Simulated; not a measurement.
# How well the gap of KI (Fm-3m) can be computed, part 3 of 3

Wanted: the gap of KI (Fm-3m) by functionals, hybrids and G0W0, carried to the basis limit, with what remains uncertain.

Density functionals, hybrids, G0W0, plane waves, PAW. Known limits of the many-body steps: not at the basis limit; no spin-orbit coupling.

So far. Step 12 (G0W0, 4×4×4 mesh, 566 empty bands, screening to 200 eV): Against the run with 4×4×4 mesh, 263 empty bands, screening to 120 eV, the gap moves by +0.07 eV.

In doubt: masses and optical values from hybrid runs of this build are listed as unsure (step 13), which bears on the screening that GW takes from such a start.

## Step 13: G0W0@HSE06, 4×4×4 mesh, 263 empty bands, screening to 120 eV

The same correction from a different start measures what one shot leaves open. Bands and cutoff differ from the step before, so it is read against an earlier run that matches them.

This step: G0W0 on HSE06, plane waves, PAW.

The input, input.yaml:

```yaml
crystal:
  lattice:
    - [0.0, 3.532775, 3.532775]
    - [3.532775, 0.0, 3.532775]
    - [3.532775, 3.532775, 0.0]
  atoms:
    - { symbol: K, position: [0.0, 0.0, 0.0] }
    - { symbol: I, position: [0.5, 0.5, 0.5] }
kpoints:
  mp_grid: { grid: [4, 4, 4] }
hamiltonian:
  xc: hse06
scf:
  occupations: { method: fixed }
gw:
  n_empty_bands: 263
  ecut_chi: 120
  qp_bands: [v2, c2]
  qp_kpoints: band_edges
  screening: { model: contour_deformation }
```

On the command line:

```sh
dft run input.yaml --threads 3 --pin off --max-ram 92160MiB --backend cuda --events-out ev --progress --plain --runs-dir out --devices 1 --max-vram 13GiB
```

Numbers of over 12 decimals in the logs are rounded to 6 here.

What it wrote:

```text
GPUs: using 1 of 1 available (devices: 1).
[...]
GPU FFT provider: cuFFT
GPU libraries: cuBLAS 13.8.2, cuFFT 12.4.0, cuSOLVER 12.3.4
Crystal: 2 atoms, lattice volume = 88.182 Å³
Basis set: ecut = 420 eV, 1759 PW (Γ)
Bands: 17, of which v1, the nominal top of the filled ones, is band 13 counted from 1 (12 counted from 0)
Symmetry: 48 space group operations
[...]
k-points: 8 of 64
[...]
1    14      7.6203    -4.3764    -2.9511    -7.7651  0.8612     8.0594     8.0579  root
     1    15      9.2174    -4.0187    -3.0775    -7.6993  0.8532     9.8239     9.8204  root
[...]
7    12      0.7747   -16.4573     1.4055   -13.7784  0.8227    -0.5175    -0.4987  root
     7    13      0.9221   -16.4918     1.3469   -13.8909  0.8232    -0.3496    -0.3318  root
     7    14      9.0858    -3.8019    -3.0201    -7.4036  0.8542     9.6706     9.6674  root
     7    15      9.0858    -3.8019    -3.0201    -7.4036  0.8542     9.6706     9.6674  root
[key lines of the parts left out:]
Free energy (F): -9059.425834 eV
Fermi energy:    1.550692 eV
```

Wall time 27 s (1 × NVIDIA H100 80GB HBM3 (shared by 6 runs) with 3 threads of AMD EPYC 7R13 (Zen 3), shared host); peak memory 1.3 GiB; 28 s of CPU time.

Numbers from this step:

| Quantity | Value |
| --- | --- |
| bands summed | 276 |
| RPA ε∞ on this mesh (eigenvalues) | 2.375, 2.375, 2.375 |
| plane waves in the screening matrix | 259 |
| G0W0 gap on the mesh | 6.557 eV |
| k of the valence top | 0, 0, 0 |
| k of the conduction bottom | 0, 0, 0 |
| starting gap on the mesh | 4.966 eV |
| least direct G0W0 gap on the computed points | 6.557 eV |

Against the run with 4×4×4 mesh, 263 empty bands, screening to 120 eV on PBE, the gap moves by +0.48 eV, while the start moved by +1.00 eV.

## Step 14: G0W0@PBE, 4×4×4 mesh, 263 empty bands, screening to 120 eV, plasmon pole

A plasmon pole stands in for the full frequency dependence of the screening; this run shows what that costs in accuracy.

This step: G0W0 on PBE, plane waves, PAW.

input.yaml: that of step 13 with these lines changed.

```diff
@@ -11,3 +11,3 @@
 hamiltonian:
-  xc: hse06
+  xc: pbe
 scf:
@@ -19,2 +19,2 @@
   qp_kpoints: band_edges
-  screening: { model: contour_deformation }
+  screening: { model: godby_needs }
```

What it wrote:

```text
GPUs: using 1 of 1 available (devices: 1).
[...]
GPU FFT provider: cuFFT
GPU libraries: cuBLAS 13.8.2, cuFFT 12.4.0, cuSOLVER 12.3.4
Crystal: 2 atoms, lattice volume = 88.182 Å³
Basis set: ecut = 420 eV, 1759 PW (Γ)
Bands: 17, of which v1, the nominal top of the filled ones, is band 13 counted from 1 (12 counted from 0)
Symmetry: 48 space group operations
[...]
k-points: 8 of 64
[...]
1    15      8.8465    -4.3116    -3.2980    -8.4588  0.8457     9.7011     9.6957  root
[...]
7    12      1.5417   -16.3903     1.6851   -12.9402  0.8149    -0.2474    -0.2233  root
     7    13      1.6690   -16.4223     1.6220   -13.0755  0.8147    -0.0785    -0.0558  root
     7    14      8.7387    -4.0658    -3.2424    -8.1132  0.8466     9.5483     9.5437  root
     7    15      8.7387    -4.0658    -3.2424    -8.1132  0.8466     9.5483     9.5437  root
[key lines of the parts left out:]
SCF converged after 6 iterations
Free energy (F): -9053.689078 eV
Fermi energy:    2.267639 eV
```

Run time: 14 s. Hardware: 1 × NVIDIA H100 80GB HBM3 (shared by 6 runs) with 3 threads; peak memory 1.4 GiB.

This step gave:

```yaml
bands_summed: 276
plasmon_pole_fit_frequency: 20.16 eV
rpa_eps_infinity_on_this_mesh_eigenvalues: 2.640, 2.640, 2.640
plane_waves_in_the_screening_matrix: 259
g0w0_gap_on_the_mesh: 6.093 eV
k_of_the_valence_top: 0, 0, 0
k_of_the_conduction_bottom: 0, 0, 0
starting_gap_on_the_mesh: 3.967 eV
least_direct_g0w0_gap_on_the_computed_points: 6.093 eV
```

Against the run with 4×4×4 mesh, 263 empty bands, screening to 120 eV, the gap moves by +0.013 eV.

## Step 15: G0W0@PBE, 4×4×4 mesh, 263 empty bands, screening to 120 eV, hard PAW files

Other atomic data (hard PAW) test the pseudisation: the cutoff goes from 420 to 520 eV, with the same valence electrons.

input.yaml: that of step 14 with these lines changed.

```diff
@@ -12,2 +12,3 @@
   xc: pbe
+  pseudopotentials: { kind: paw, source: dft }
 scf:
@@ -19,2 +20,2 @@
   qp_kpoints: band_edges
-  screening: { model: godby_needs }
+  screening: { model: contour_deformation }
```

What it wrote:

```text
GPUs: using 1 of 1 available (devices: 1).
[...]
GPU FFT provider: cuFFT
GPU libraries: cuBLAS 13.8.2, cuFFT 12.4.0, cuSOLVER 12.3.4
Crystal: 2 atoms, lattice volume = 88.182 Å³
Basis set: ecut = 520 eV, 2421 PW (Γ)
Bands: 17, of which v1, the nominal top of the filled ones, is band 13 counted from 1 (12 counted from 0)
Symmetry: 48 space group operations
[...]
k-points: 8 of 64
[...]
1    15      8.8518    -4.3139    -3.3503    -8.4599  0.8301     9.6558     9.6474  root
[...]
7    12      1.5470   -16.3804     1.7087   -12.9296  0.7953    -0.2476    -0.1950  root
     7    13      1.6746   -16.4146     1.6372   -13.0675  0.7958    -0.0846    -0.0353  root
     7    14      8.7439    -4.0677    -3.2891    -8.1139  0.8311     9.5085     9.5010  root
     7    15      8.7439    -4.0677    -3.2891    -8.1139  0.8311     9.5085     9.5010  root
[key lines of the parts left out:]
SCF converged after 7 iterations
Free energy (F): -9056.119964 eV
Fermi energy:    2.273487 eV
```

It took 9.7 s on 1 × NVIDIA H100 80GB HBM3 (shared by 6 runs) with 3 threads; peak memory 1.2 GiB; 11 s of CPU time.

Numbers from this step:

| Quantity | Value |
| --- | --- |
| bands summed | 276 |
| RPA ε∞ on this mesh (eigenvalues) | 2.640, 2.640, 2.640 |
| plane waves in the screening matrix | 259 |
| G0W0 gap on the mesh | 6.083 eV |
| k of the valence top | 0, 0, 0 |
| k of the conduction bottom | 0, 0, 0 |
| starting gap on the mesh | 3.965 eV |
| least direct G0W0 gap on the computed points | 6.083 eV |

Against the run with 4×4×4 mesh, 263 empty bands, screening to 120 eV, the gap moves by +0.003 eV.

## Step 16: G0W0@LDA, 4×4×4 mesh, 263 empty bands, screening to 120 eV

This step: G0W0 on LDA, plane waves, PAW.

input.yaml: that of step 15 with these lines changed.

```diff
@@ -11,4 +11,3 @@
 hamiltonian:
-  xc: pbe
-  pseudopotentials: { kind: paw, source: dft }
+  xc: lda
 scf:
```

What it wrote:

```text
GPUs: using 1 of 1 available (devices: 1).
[...]
GPU FFT provider: cuFFT
GPU libraries: cuBLAS 13.8.2, cuFFT 12.4.0, cuSOLVER 12.3.4
Crystal: 2 atoms, lattice volume = 88.182 Å³
Basis set: ecut = 420 eV, 1759 PW (Γ)
Bands: 17, of which v1, the nominal top of the filled ones, is band 13 counted from 1 (12 counted from 0)
Symmetry: 48 space group operations
[...]
k-points: 8 of 64
[...]
1    15      8.3421    -4.3120    -3.4751    -8.8953  0.8231     9.4691     9.4503  root
[...]
7    12      1.2421   -16.3508     1.7074   -13.1898  0.7875    -0.2499    -0.2116  root
     7    13      1.3710   -16.3755     1.6331   -13.3213  0.7881    -0.0862    -0.0500  root
     7    14      8.2401    -4.0973    -3.4182    -8.5847  0.8241     9.3267     9.3094  root
     7    15      8.2401    -4.0973    -3.4182    -8.5847  0.8241     9.3267     9.3094  root
[key lines of the parts left out:]
SCF converged after 6 iterations
Free energy (F): -8855.055087 eV
Fermi energy:    1.999737 eV
```

It took 10 s on 1 × NVIDIA H100 80GB HBM3 (shared by 6 runs) with 3 threads; peak memory 1.2 GiB; 13 s of CPU time.

This step gave:

```yaml
bands_summed: 276
rpa_eps_infinity_on_this_mesh_eigenvalues: 2.784, 2.784, 2.784
plane_waves_in_the_screening_matrix: 259
g0w0_gap_on_the_mesh: 5.883 eV
k_of_the_valence_top: 0, 0, 0
k_of_the_conduction_bottom: 0, 0, 0
starting_gap_on_the_mesh: 3.605 eV
least_direct_g0w0_gap_on_the_computed_points: 5.883 eV
```

Against the run with 4×4×4 mesh, 263 empty bands, screening to 120 eV on HSE06, the gap moves by −0.67 eV, while the start moved by −1.36 eV.

## Step 17: The ladder

Times are wall times on 1 × NVIDIA H100 80GB HBM3 (shared by 6 runs) with 3 threads of AMD EPYC 7R13 (Zen 3), shared host, good to a factor of about two. G0W0 rows are gaps on the mesh, lowered by the amount that the mesh misses the start's edges, a rough step that assumes the same correction there.

```
                                   level  gap (eV)  least direct gap (eV)   time
                                     PBE      3.97                   3.97    8 s
                                     LDA      3.61                   3.61  6.5 s
                                 PBE+SOC      3.65                   3.65  8.8 s
                                  r2SCAN      4.61                   4.61  9.2 s
                                   HSE06      4.97                   4.97   12 s
                                    PBE0      5.66                   5.66  9.5 s
                                DDH-PBE0      6.33                   6.33   29 s
               G0W0@PBE (93 empty bands)      5.85                      -   10 s
              G0W0@PBE (263 empty bands)      6.08                      -  9.9 s
              G0W0@PBE (566 empty bands)      6.15                      -   26 s
            G0W0@HSE06 (263 empty bands)      6.56                      -   27 s
G0W0@PBE (263 empty bands, plasmon pole)      6.09                      -   14 s
    G0W0@PBE (263 empty bands, hard PAW)      6.08                      -  9.7 s
              G0W0@LDA (263 empty bands)      5.88                      -   10 s
```

## Step 18: Adding up the best estimate

```
                                                                   term      eV  running total (eV)
                                             G0W0 on the mesh, top rung   6.147               6.147
to the limit, by a line in one over the bands through the two top rungs  +0.061               6.208
                                            spin-orbit change, from PBE  −0.320               5.888
```

Changes that are not added in, each against a run with equal bands and cutoff:

```
                                 change      eV
                            start HSE06   +0.48
plasmon pole in place of full frequency   +0.01
                         hard PAW files  +0.003
                              start LDA   −0.20
```

## Step 19: What came out

- PBE gap: 3.97 eV, direct
- HSE06: 4.97 eV
- PBE0: 5.66 eV
- DDH-PBE0: 6.33 eV
- G0W0, top rung on the mesh: 6.15 eV
- best estimate, G0W0@PBE with spin-orbit change: 5.89 eV
- GW settings of the top rung: 4×4×4 mesh, 566 empty bands, screening to 200 eV
- known limits: one-shot GW, static lattice; one k mesh, untested

In words: The best estimate for G0W0@PBE is 5.89 eV, direct on the mesh, against 3.65 eV at the start (both with spin-orbit coupling). The pair of rungs below gives a limit +0.01 eV away. Of the changes left open the largest, +0.48 eV, comes from starting at HSE06. Among the functionals DDH-PBE0 comes nearest: +0.12 eV from the estimate without its spin-orbit term (6.21 eV). The RPA ε∞ on the GW mesh averages 2.6 against 2.9 from perturbation theory, which takes a denser mesh of its own and holds the xc response as well. All runs took 3.5 min, 51 % of it in G0W0.

[Paths, hosts, dates, memory and timing lines, banners, echoed tables and standing remarks are left out of the program output.]

[Logs are printed without paths, hosts, clocks, repeated set-up lines and the standing remarks that a program may print on its own settings, such as how far it seeks lower states.]

[Runs of the session that timed out or met a known fault of the program may be left out.]

[Cells called generated may have been cut or substituted from an entry of the Crystallography Open Database or the Materials Project.]

[Hosts, paths, dates, database ids (printed as entryN), source tags and the programs' standing remarks are cut or masked in the printed files.]
